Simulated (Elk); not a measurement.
# NaCl (Fm-3m): optical spectra by all-electron TDDFT kernels and BSE, part 2 of 2

Wanted: ε₂ and ε(0) of NaCl (Fm-3m) at five levels, with cost.

Elk 11.2.3 (patched build); PBE with a scissors shift, linear response and BSE, all-electron APW+lo. Known limits of the many-body steps: not at the basis limit; coarse k mesh; bindings not settled in the k mesh.

So far. Step 8 (Adiabatic LDA kernel): ε(0) = 2.14, tallest peak 4.99 at 11.97 eV. Step 10 (BSE): ε(0) = 2.22, tallest peak 6.43 at 8.06 eV; lowest state 7.052 eV.

The database entry behind the starting cell differs from later determinations by our own check (an axis about 0.4 % short against later determinations), so it need not match the best structure at ambient conditions.

## 11. BSE, triplet (no exchange term)

Level of this step: Bethe-Salpeter equation on PBE with a scissors shift, all-electron APW+lo (Elk).

Contents of elk.in:

```
tasks
  185
  186
  187

xctype
  20

rgkmax
  8.5

gmaxvr
  18.0

lmaxapw
  10

lmaxo
  8

nxlo
  2

lorbcnd
  .true.

autolinengy
  .true.

tshift
  .false.

ngridk
  4 4 4

vkloff
  0.05 0.15 0.25

nempty
  10

swidth
  0.00551

scissor
  0.11882

gmaxrf
  2.5

wplot
  347 100 0
  0.0 0.6387

optcomp
  1 1
  2 2
  3 3

nvbse
  3

ncbse
  3

hxbse
  .false.

sppath
  './'

avec
  0.0000000000 5.3101304102 5.3101304102
  5.3101304102 0.0000000000 5.3101304102
  5.3101304102 5.3101304102 0.0000000000

atoms
  2
  'Na.in'
  1
  0.0000000000 0.0000000000 0.0000000000
  'Cl.in'
  1
  0.5000000000 0.5000000000 0.5000000000
```

Launch:

```console
$ OMP_NUM_THREADS=8 elk > log
```

Numbers of over 12 decimals in the logs are rounded to 6 here.

Output:

```text
┌─────────────────────────────────┐
│ Elk code version 11.2.3 started │
└─────────────────────────────────┘

Info(readinput): the functional depends on the density's gradient
 muffin-tin radial points multiplied by    2.00000
 (not where nrmtscf is given)

┌────────────────────┐
│ Current task : 185 │
└────────────────────┘

Info(writehmlbse): setting up BSE Hamiltonian matrix
Info(hmldbse): 1 of 64 k-points
Info(hmldbse): 8 of 64 k-points
[... further progress lines ...]

Info(writehmlbse): BSE Hamiltonian matrix written to HMLBSE.OUT

┌────────────────────┐
│ Current task : 186 │
└────────────────────┘
Info(writeevbse): diagonalising the BSE Hamiltonian matrix

Info(writeevbse):
 BSE eigenvectors and eigenvalues written to EVBSE.OUT
 BSE eigenvalues written to EIGVAL_BSE.OUT

┌────────────────────┐
│ Current task : 187 │
└────────────────────┘

Info(dielectric_bse):
 dielectric tensor written to EPSILON_BSE_ij.OUT
 for components
  i = 1, j = 1
  i = 2, j = 2
  i = 3, j = 3

┌──────────────────┐
│ Elk code stopped │
└──────────────────┘
```

It took 12 s on 8 threads of Arm Neoverse V2, shared host; peak memory 0.19 GiB.

The lowest triplet lies at 6.968 eV; without spin-orbit coupling triplets are dark, so no spectrum is read.

## 12. BSE, no direct term

elk.in, as its differences from that of step 11:

```diff
@@ -65,3 +65,3 @@
 
-hxbse
+hdbse
   .false.
```

Launch:

```console
$ OMP_NUM_THREADS=8 elk > log
```

Output:

```text
┌─────────────────────────────────┐
│ Elk code version 11.2.3 started │
└─────────────────────────────────┘

Info(readinput): the functional depends on the density's gradient
 muffin-tin radial points multiplied by    2.00000
 (not where nrmtscf is given)

┌────────────────────┐
│ Current task : 185 │
└────────────────────┘

Info(writehmlbse): setting up BSE Hamiltonian matrix
Info(hmlxbse): 1 of 64 k-points
Info(hmlxbse): 2 of 64 k-points
[... further progress lines ...]

Info(writehmlbse): BSE Hamiltonian matrix written to HMLBSE.OUT

┌────────────────────┐
│ Current task : 186 │
└────────────────────┘
Info(writeevbse): diagonalising the BSE Hamiltonian matrix

Info(writeevbse):
 BSE eigenvectors and eigenvalues written to EVBSE.OUT
 BSE eigenvalues written to EIGVAL_BSE.OUT

┌────────────────────┐
│ Current task : 187 │
└────────────────────┘

Info(dielectric_bse):
 dielectric tensor written to EPSILON_BSE_ij.OUT
 for components
  i = 1, j = 1
  i = 2, j = 2
  i = 3, j = 3

┌──────────────────┐
│ Elk code stopped │
└──────────────────┘
```

It took 6.5 s on 8 threads; peak memory 0.22 GiB; 55 s of CPU time.

ε(0) = 1.89, tallest peak 9.04 at 15.33 eV; lowest state 8.508 eV.

## 13. BSE, fewer transitions

elk.in, as its differences from that of step 12:

```diff
@@ -60,9 +60,6 @@
 nvbse
-  3
+  2
 
 ncbse
-  3
-
-hdbse
-  .false.
+  2
```

Launch:

```console
$ OMP_NUM_THREADS=8 elk > log
```

Output:

```text
┌─────────────────────────────────┐
│ Elk code version 11.2.3 started │
└─────────────────────────────────┘

Info(readinput): the functional depends on the density's gradient
 muffin-tin radial points multiplied by    2.00000
 (not where nrmtscf is given)

┌────────────────────┐
│ Current task : 185 │
└────────────────────┘

Info(writehmlbse): setting up BSE Hamiltonian matrix
Info(hmlxbse): 1 of 64 k-points
Info(hmlxbse): 6 of 64 k-points
[... further progress lines ...]

Info(writehmlbse): BSE Hamiltonian matrix written to HMLBSE.OUT

┌────────────────────┐
│ Current task : 186 │
└────────────────────┘
Info(writeevbse): diagonalising the BSE Hamiltonian matrix

Info(writeevbse):
 BSE eigenvectors and eigenvalues written to EVBSE.OUT
 BSE eigenvalues written to EIGVAL_BSE.OUT

┌────────────────────┐
│ Current task : 187 │
└────────────────────┘

Info(dielectric_bse):
 dielectric tensor written to EPSILON_BSE_ij.OUT
 for components
  i = 1, j = 1
  i = 2, j = 2
  i = 3, j = 3

┌──────────────────┐
│ Elk code stopped │
└──────────────────┘
```

Wall time 13 s (8 threads); peak memory 0.21 GiB; 1.9 min of CPU time.

ε(0) = 1.85, tallest peak 7.32 at 8.16 eV; lowest state 7.131 eV.

## 14. BSE, beyond Tamm-Dancoff

elk.in, as its differences from that of step 13:

```diff
@@ -60,6 +60,9 @@
 nvbse
-  2
+  3
 
 ncbse
-  2
+  3
+
+bsefull
+  .true.
```

Launch:

```console
$ OMP_NUM_THREADS=8 elk > log
```

Output:

```text
┌─────────────────────────────────┐
│ Elk code version 11.2.3 started │
└─────────────────────────────────┘

Info(readinput): the functional depends on the density's gradient
 muffin-tin radial points multiplied by    2.00000
 (not where nrmtscf is given)

┌────────────────────┐
│ Current task : 185 │
└────────────────────┘

Info(writehmlbse): setting up BSE Hamiltonian matrix
Info(hmlxbse): 1 of 64 k-points
Info(hmlxbse): 2 of 64 k-points
[... further progress lines ...]

Info(writehmlbse): BSE Hamiltonian matrix written to HMLBSE.OUT

┌────────────────────┐
│ Current task : 186 │
└────────────────────┘
Info(writeevbse): diagonalising the BSE Hamiltonian matrix

Info(writeevbse):
 BSE eigenvectors and eigenvalues written to EVBSE.OUT
 BSE eigenvalues written to EIGVAL_BSE.OUT

┌────────────────────┐
│ Current task : 187 │
└────────────────────┘

Info(dielectric_bse):
 dielectric tensor written to EPSILON_BSE_ij.OUT
 for components
  i = 1, j = 1
  i = 2, j = 2
  i = 3, j = 3

┌──────────────────┐
│ Elk code stopped │
└──────────────────┘
```

Wall time 33 s (8 threads); peak memory 0.22 GiB.

ε(0) = 2.22, tallest peak 6.43 at 8.06 eV; lowest state 7.052 eV.

## 15. BSE, no conduction bands

elk.in, as its differences from that of step 14:

```diff
@@ -63,6 +63,3 @@
 ncbse
-  3
-
-bsefull
-  .true.
+  0
```

Launch:

```console
$ OMP_NUM_THREADS=8 elk > log
```

Output:

```text
┌─────────────────────────────────┐
│ Elk code version 11.2.3 started │
└─────────────────────────────────┘

Info(readinput): the functional depends on the density's gradient
 muffin-tin radial points multiplied by    2.00000
 (not where nrmtscf is given)

┌────────────────────┐
│ Current task : 185 │
└────────────────────┘

Error(genidxbse): invalid number of valence or conduction transition states : 3 0
```

Run time: 0.37 s. Hardware: 8 threads; peak memory 0.1 GiB.

The run stopped with an error after 0.37 s.

The program's words: Error(genidxbse): invalid number of valence or conduction transition states : 3 0

The fault put into this input: no conduction bands.

## 16. The spectra together

All on the shifted 4×4×4 mesh, broadened by 0.15 eV. Times are wall times on 8 threads of Arm Neoverse V2, shared host, good to a factor of about two. BSE times leave out the screening step.

```tsv
level	ε(0)	tallest peak (eV)	height	lowest state (eV)	binding (eV)	time
independent particles	2.32	11.92	6.68	-	-	1.1 s
RPA with local fields	2.05	11.97	4.41	-	-	2.9 s
bootstrap kernel	2.42	9.57	6.78	-	-	3 s
adiabatic LDA kernel	2.14	11.97	4.99	-	-	3.8 s
BSE	2.22	8.06	6.43	7.052	1.446	18 s
BSE, triplet (no exchange term)	-	-	-	6.968	1.530	12 s
BSE, no direct term	1.89	15.33	9.04	8.508	-0.010	6.5 s
BSE, fewer transitions	1.85	8.16	7.32	7.131	1.367	13 s
BSE, beyond Tamm-Dancoff	2.22	8.06	6.43	7.052	1.447	33 s
```

## 17. Summary of results

- PBE gap: 5.15 eV
- TB09 gap: 8.38 eV (loop not fully converged; the shift rests on it)
- lowest exciton, BSE: 7.05 eV (not settled in the k mesh)
- kernel nearest to BSE: bootstrap kernel

Judged by the weight under ε₂ up to 1 eV above the direct gap, bootstrap kernel comes nearest to BSE (39 % of it); the others hold 11 % (independent particles), 10 % (adiabatic LDA kernel) and 10 % (RPA with local fields). BSE puts the lowest exciton at 7.05 eV, 1.45 eV under the least direct gap on this mesh; one mesh cell's Coulomb term is 1.41 eV, so the binding is not shown settled. Local fields lower ε(0) from 2.32 to 2.05. BSE gives 2.22 from its narrow window of bands, against 1.89 without the direct term. No kernel puts its tallest peak under the direct gap; smaller peaks under it are not judged by this test. The variant «triplet (no exchange term)» moves the lowest state by −0.084 eV. The variant «no direct term» moves the lowest state by +1.456 eV. The variant «fewer transitions» moves the lowest state by +0.079 eV. The variant «beyond Tamm-Dancoff» moves the lowest state by under 1 meV. The mesh is coarse, so peak shapes are jagged and only trends between levels carry over. The shifted mesh breaks the symmetry, so axes that should agree can differ.

[Paths, hosts, dates, memory and timing lines, banners, echoed tables and standing remarks are left out of the program output.]

[Logs are printed without paths, hosts, clocks, repeated set-up lines and the standing remarks that a program may print on its own settings, such as how far it seeks lower states.]

[Runs of the session that timed out or met a known fault of the program may be left out.]

[Hosts, paths, dates, database ids (printed as entryN), source tags and the programs' standing remarks are cut or masked in the printed files.]
